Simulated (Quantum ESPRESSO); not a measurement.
# Magnetic state of CeCuSn from several starts

A self-consistent run ends on one state, which hangs on the start. Several orders of CeCuSn are started in Quantum ESPRESSO and their energies compared.

Program: Quantum ESPRESSO 7.5. Level of theory: PBE with U = 6 eV on Ce f (atomic projectors); plane waves with SSSP 1.3 efficiency PBE potentials, no spin-orbit coupling. Results are calculated unless marked as measured.

## (1) The starting structure

Symmetry: P6_3/mmc, No. 194, hexagonal system. The conventional cell has a = 4.583 Å, b = 4.583 Å, c = 7.865 Å, α = 90.00°, β = 90.00°, γ = 120.00°. Ce has 6 Sn at 3.30 Å and 6 Cu at 3.30 Å nearest. Nearest to Cu lie 3 Sn at 2.65 Å and 6 Ce at 3.30 Å. Nearest to Sn lie 3 Cu at 2.65 Å and 6 Ce at 3.30 Å. Farther neighbours are not listed.

Coordinates:

```cif
data_structure
_symmetry_space_group_name_H-M 'P6_3/mmc'
_symmetry_Int_Tables_number 194
_cell_length_a 4.5830
_cell_length_b 4.5830
_cell_length_c 7.8650
_cell_angle_alpha 90.000
_cell_angle_beta 90.000
_cell_angle_gamma 120.000
_cell_volume 143.06
loop_
_atom_site_label
_atom_site_type_symbol
_atom_site_symmetry_multiplicity
_atom_site_Wyckoff_symbol
_atom_site_fract_x
_atom_site_fract_y
_atom_site_fract_z
_atom_site_occupancy
Ce1 Ce 2 a 0.00000 0.00000 0.00000 1
Cu1 Cu 2 c 0.33333 0.66667 0.25000 1
Sn1 Sn 2 d 0.33333 0.66667 0.75000 1
```

The cell comes from the Crystallography Open Database.

## (2) Run 1, typed as ferro ++

The signs are those of the starting moments on the seeded atoms, the atoms that are given a moment.

Contents of pw.in:

```
&CONTROL
  calculation = 'scf'
  prefix = 'pwscf'
  outdir = './tmp'
  pseudo_dir = './pseudo'
  disk_io = 'nowf'
/
&SYSTEM
  ibrav = 0
  celldm(1) = 8
  nat = 6
  ntyp = 3
  ecutwfc = 60
  ecutrho = 480
  nbnd = 49
  occupations = 'smearing'
  smearing = 'fd'
  degauss = 0.00734986
  nspin = 2
  starting_magnetization(1) = 0.0833
  starting_magnetization(2) = 0
  starting_magnetization(3) = 0
/
&ELECTRONS
  conv_thr = 1.2d-08
  electron_maxstep = 150
  mixing_beta = 0.3
/
ATOMIC_SPECIES
Ce    140.1160 Ce.paw.z_12.atompaw.wentzcovitch.v1.2.upf
Cu     63.5460 Cu.paw.z_11.ld1.psl.v1.0.0-low.upf
Sn    118.7100 Sn_pbe_v1.uspp.F.UPF
CELL_PARAMETERS alat
   1.0825768536450    0.0000000000000    0.0000000000000
  -0.5412884268225    0.9375390567952    0.0000000000000
   0.0000000000000    0.0000000000000    1.8578369962727
ATOMIC_POSITIONS crystal
Ce      0.0000000000    0.0000000000    0.0000000000
Ce      0.0000000000    0.0000000000    0.5000000000
Cu      0.3333333333    0.6666666667    0.2500000000
Cu      0.6666666667    0.3333333333    0.7500000000
Sn      0.3333333333    0.6666666667    0.7500000000
Sn      0.6666666667    0.3333333333    0.2500000000
K_POINTS automatic
10 10 6 0 0 0
HUBBARD {atomic}
U Ce-4f 6.0000
```

On the command line:

```
OMP_NUM_THREADS=1 mpirun -n 8 pw.x -nk 8 -in pw.in > pw.out
```

Log:

```text
Program PWSCF v.7.5 starts

     file Ce.paw.z_12.atompaw.wentzcovitch.v1.2.upf: wavefunction(s)  6S 0P 5D 0D 4F 0F renormalized
     file Cu.paw.z_11.ld1.psl.v1.0.0-low.upf: wavefunction(s)  4S 3D renormalized
     Message from routine setup:
     using ibrav=0 with symmetry is DISCOURAGED, use correct ibrav instead

     K-points division:     npool     =       8
     Subspace diagonalization in iterative solution of the eigenvalue problem:

     G-vector sticks info
     --------------------
     sticks:   dense  smooth     PW     G-vecs:    dense   smooth      PW
     Sum        2479    1237    349               171445    60649    9147

     Using Slab Decomposition

     bravais-lattice index     =            0
     lattice parameter (alat)  =       8.0000  a.u.
     unit-cell volume          =     965.4409 (a.u.)^3
     number of atoms/cell      =            6
     number of atomic types    =            3
     number of electrons       =        74.00
     number of Kohn-Sham states=           49
     kinetic-energy cutoff     =      60.0000  Ry
     charge density cutoff     =     480.0000  Ry
     scf convergence threshold =      1.2E-08
     mixing beta               =       0.3000
     number of iterations used =            8  plain     mixing
     Exchange-correlation= SLA  PW   PBE  PBE
                           (   1   4   3   4   0   0   0)
     Hubbard projectors: atomic
     Hubbard parameters of DFT+U (Dudarev formulation) in eV:
     U(Ce-4f) =  6.0000

     Internal variables: lda_plus_u =T, lda_plus_u_kind = 0

     Internal variables: orbital_resolved =F, hub_pot_fix =F, apply_U = F

     celldm(1)=   8.000000  celldm(2)=   0.000000  celldm(3)=   0.000000
     celldm(4)=   0.000000  celldm(5)=   0.000000  celldm(6)=   0.000000

     crystal axes: (cart. coord. in units of alat)
               a(1) = (   1.082577   0.000000   0.000000 )
               a(2) = (  -0.541288   0.937539   0.000000 )
               a(3) = (   0.000000   0.000000   1.857837 )

     reciprocal axes: (cart. coord. in units 2 pi/alat)
               b(1) = (  0.923722  0.533311 -0.000000 )
               b(2) = (  0.000000  1.066622  0.000000 )
               b(3) = (  0.000000 -0.000000  0.538260 )

     PseudoPot. # 1 for Ce read from file:
     Ce.paw.z_12.atompaw.wentzcovitch.v1.2.upf
     Pseudo is Projector augmented-wave + core cor, Zval = 12.0
     Generated using ATOMPAW code
     Shape of augmentation charge: BESSEL
     Using radial grid of 1102 points,  8 beta functions with:
                l(1) =   0
                l(2) =   0
                l(3) =   1
                l(4) =   1
                l(5) =   2
                l(6) =   2
                l(7) =   3
                l(8) =   3
     Q(r) pseudized with 0 coefficients

     PseudoPot. # 2 for Cu read from file:
     Cu.paw.z_11.ld1.psl.v1.0.0-low.upf
     Pseudo is Projector augmented-wave + core cor, Zval = 11.0
     Generated using &quot;atomic&quot; code by A. Dal Corso  v.6.3MaX
     Shape of augmentation charge: PSQ
     Using radial grid of 1199 points,  6 beta functions with:
                l(1) =   0
                l(2) =   0
                l(3) =   1
                l(4) =   1
                l(5) =   2
                l(6) =   2
     Q(r) pseudized with 0 coefficients

     PseudoPot. # 3 for Sn read from file:
     Sn_pbe_v1.uspp.F.UPF
     Pseudo is Ultrasoft + core correction, Zval = 14.0
     Generated by new atomic code, or converted to UPF format
     Using radial grid of  891 points,  6 beta functions with:
                l(1) =   0
                l(2) =   0
                l(3) =   1
                l(4) =   1
                l(5) =   2
                l(6) =   2
     Q(r) pseudized with  6 coefficients,  rinner =    1.200   1.200   1.200
                                                       1.200   1.200

     atomic species   valence    mass     pseudopotential
     Ce               12.00   140.11600     Ce( 1.00)
     Cu               11.00    63.54600     Cu( 1.00)
     Sn               14.00   118.71000     Sn( 1.00)

     Starting magnetic structure
     atomic species   magnetization
     Ce              0.083
     Cu              0.000
     Sn              0.000

     24 Sym. Ops., with inversion, found (12 have fractional translation)

   Cartesian axes

     site n.     atom                  positions (alat units)
         1        Ce     tau(   1) = (   0.0000000   0.0000000   0.0000000  )
         2        Ce     tau(   2) = (   0.0000000   0.0000000   0.9289185  )
         3        Cu     tau(   3) = (  -0.0000000   0.6250260   0.4644592  )
         4        Cu     tau(   4) = (   0.5412884   0.3125130   1.3933777  )
         5        Sn     tau(   5) = (  -0.0000000   0.6250260   1.3933777  )
         6        Sn     tau(   6) = (   0.5412884   0.3125130   0.4644592  )

     number of k points=    56  Fermi-Dirac smearing, width (Ry)=  0.0073
                       cart. coord. in units 2pi/alat
        k(    1) = (   0.0000000   0.0000000   0.0000000), wk =   0.0016667
        k(    2) = (   0.0000000   0.0000000   0.0897101), wk =   0.0033333
        k(    3) = (   0.0000000   0.0000000   0.1794201), wk =   0.0033333
        k(    4) = (   0.0000000   0.0000000  -0.2691302), wk =   0.0016667
        k(    5) = (   0.0000000   0.1066622   0.0000000), wk =   0.0100000
        [... 51 further k-points ...]

     Dense  grid:   171445 G-vectors     FFT dimensions: (  64,  64, 108)

     Smooth grid:    60649 G-vectors     FFT dimensions: (  45,  45,  80)

     Generating pointlists ...
     new r_m :   0.3212 (alat units)  2.5697 (a.u.) for type    1
     new r_m :   0.2578 (alat units)  2.0626 (a.u.) for type    2
     new r_m :   0.2578 (alat units)  2.0626 (a.u.) for type    3

     Initial potential from superposition of free atoms

     starting charge      71.9855, renormalised to      74.0000

     STARTING HUBBARD OCCUPATIONS:

     =================== HUBBARD OCCUPATIONS ===================
     ------------------------ ATOM    1 ------------------------
     Tr[ns(  1)] (up, down, total) =   1.00000  0.00000  1.00000
     Atomic magnetic moment for atom   1 =   1.00000
     [... lines left out ...]
     ------------------------ ATOM    2 ------------------------
     Tr[ns(  2)] (up, down, total) =   1.00000  0.00000  1.00000
     Atomic magnetic moment for atom   2 =   1.00000
     [... lines left out ...]
     Number of occupied Hubbard levels =    2.0000

     Atomic wfc used for Hubbard projectors are NOT orthogonalized

     Starting wfcs are  100 randomized atomic wfcs
     Checking if some PAW data can be deallocated...

     Self-consistent Calculation

     iteration #  1     ecut=    60.00 Ry     beta= 0.30
     Davidson diagonalization with overlap
     ethr =  1.00E-02,  avg # of iterations =  3.1

     =================== HUBBARD OCCUPATIONS ===================
     ------------------------ ATOM    1 ------------------------
     Tr[ns(  1)] (up, down, total) =   0.31100  0.06798  0.37899
     Atomic magnetic moment for atom   1 =   0.24302
     [... lines left out ...]
     ------------------------ ATOM    2 ------------------------
     Tr[ns(  2)] (up, down, total) =   0.31100  0.06798  0.37899
     Atomic magnetic moment for atom   2 =   0.24302
     [... lines left out ...]
     Number of occupied Hubbard levels =    0.7580

     total energy              =   -1697.25571674 Ry
     estimated scf accuracy    <       7.28363399 Ry

     total magnetization       =     0.43 Bohr mag/cell
     absolute magnetization    =     0.93 Bohr mag/cell

     iteration #  2     ecut=    60.00 Ry     beta= 0.30
     Davidson diagonalization with overlap
     ethr =  9.84E-03,  avg # of iterations =  2.0

     total energy              =   -1704.33693887 Ry
     estimated scf accuracy    <       4.07119868 Ry

     total magnetization       =     0.28 Bohr mag/cell
     absolute magnetization    =     0.73 Bohr mag/cell

     iteration #  3     ecut=    60.00 Ry     beta= 0.30
     Davidson diagonalization with overlap
     ethr =  5.50E-03,  avg # of iterations =  2.0

     total energy              =   -1708.06589013 Ry
     estimated scf accuracy    <       0.88753344 Ry

     total magnetization       =     1.83 Bohr mag/cell
     absolute magnetization    =     1.96 Bohr mag/cell

     [... further iterations left out ...]

     iteration # 20     ecut=    60.00 Ry     beta= 0.30
     Davidson diagonalization with overlap
     ethr =  4.97E-10,  avg # of iterations =  5.7

     negative rho (up, down):  0.000E+00 8.910E-03

     total energy              =   -1716.87689452 Ry
     estimated scf accuracy    <       0.00000059 Ry

     total magnetization       =     2.14 Bohr mag/cell
     absolute magnetization    =     2.30 Bohr mag/cell

     iteration # 21     ecut=    60.00 Ry     beta= 0.30
     Davidson diagonalization with overlap
     ethr =  4.97E-10,  avg # of iterations =  5.9

     negative rho (up, down):  0.000E+00 8.906E-03

     total energy              =   -1716.87689601 Ry
     estimated scf accuracy    <       0.00000006 Ry

     total magnetization       =     2.14 Bohr mag/cell
     absolute magnetization    =     2.31 Bohr mag/cell

     iteration # 22     ecut=    60.00 Ry     beta= 0.30
     Davidson diagonalization with overlap
     ethr =  8.67E-11,  avg # of iterations =  5.6

     negative rho (up, down):  0.000E+00 8.913E-03

     total energy              =   -1716.87689636 Ry
     estimated scf accuracy    <       0.00000004 Ry

     total magnetization       =     2.14 Bohr mag/cell
     absolute magnetization    =     2.30 Bohr mag/cell

     iteration # 23     ecut=    60.00 Ry     beta= 0.30
     Davidson diagonalization with overlap
     ethr =  4.76E-11,  avg # of iterations =  5.2

     negative rho (up, down):  0.000E+00 8.914E-03

     Magnetic moment per site  (integrated on atomic sphere of radius R)
     atom   1 (R=0.321)  charge=  9.6620  magn=  1.0210
     atom   2 (R=0.321)  charge=  9.6620  magn=  1.0210
     atom   3 (R=0.258)  charge=  9.9231  magn=  0.0036
     atom   4 (R=0.258)  charge=  9.9231  magn=  0.0036
     atom   5 (R=0.258)  charge= 11.3966  magn= -0.0099
     atom   6 (R=0.258)  charge= 11.3966  magn= -0.0099

     End of self-consistent calculation

     =================== HUBBARD OCCUPATIONS ===================
     ------------------------ ATOM    1 ------------------------
     Tr[ns(  1)] (up, down, total) =   1.03177  0.03992  1.07169
     Atomic magnetic moment for atom   1 =   0.99186
     [... lines left out ...]
     ------------------------ ATOM    2 ------------------------
     Tr[ns(  2)] (up, down, total) =   1.03177  0.03992  1.07169
     Atomic magnetic moment for atom   2 =   0.99186
     [... lines left out ...]
     Number of occupied Hubbard levels =    2.1434

     Number of k-points >= 100: set verbosity='high' to print the bands.

     the Fermi energy is    11.8735 ev

!    total energy              =   -1716.87689648 Ry
     estimated scf accuracy    <          5.4E-09 Ry
     smearing contrib. (-TS)   =      -0.00547227 Ry
     internal energy E=F+TS    =   -1716.87142421 Ry

     The total energy is F=E-TS. E is the sum of the following terms:
     one-electron contribution =    -214.54297985 Ry
     hartree contribution      =     176.99968742 Ry
     xc contribution           =    -212.08571318 Ry
     ewald contribution        =    -477.85033476 Ry
     Hubbard energy            =       0.03600717 Ry
     one-center paw contrib.   =    -989.42809101 Ry

     total magnetization       =     2.14 Bohr mag/cell
     absolute magnetization    =     2.30 Bohr mag/cell

     convergence has been achieved in  23 iterations

=------------------------------------------------------------------------------=
   JOB DONE.
=------------------------------------------------------------------------------=
```

Run time: 5.6 min. Hardware: 8 MPI ranks of Arm Neoverse V2, shared host; peak memory 3.9 GiB.

Spin moment in the atom's sphere by atom:

```csv
atom,spin moment in the atom's sphere (μB)
Ce1,1.02
Ce2,1.02
Cu3,0.00
Cu4,0.00
Sn5,-0.01
Sn6,-0.01
```

This step gave:

```
smearing term TS       : 0.07445 eV
magnetization          : 2.141 μB
absolute magnetization : 2.303 μB
final state            : ferromagnetic
```

(Continued in part 2 of 2.)

[Logs and program files are shortened in this print: banners, set-up blocks, solver, clock and traceback lines can be left out without a mark of their own.]

[Logs are printed without paths, hosts, clocks, repeated set-up lines and the standing remarks that a program may print on its own settings, such as how far it seeks lower states.]

[Hosts, paths, dates, database ids (printed as entryN), source tags and the programs' standing remarks are cut or masked in the printed files.]

[Where a cell is said to come from a database of computed structures, the database is the Materials Project.]
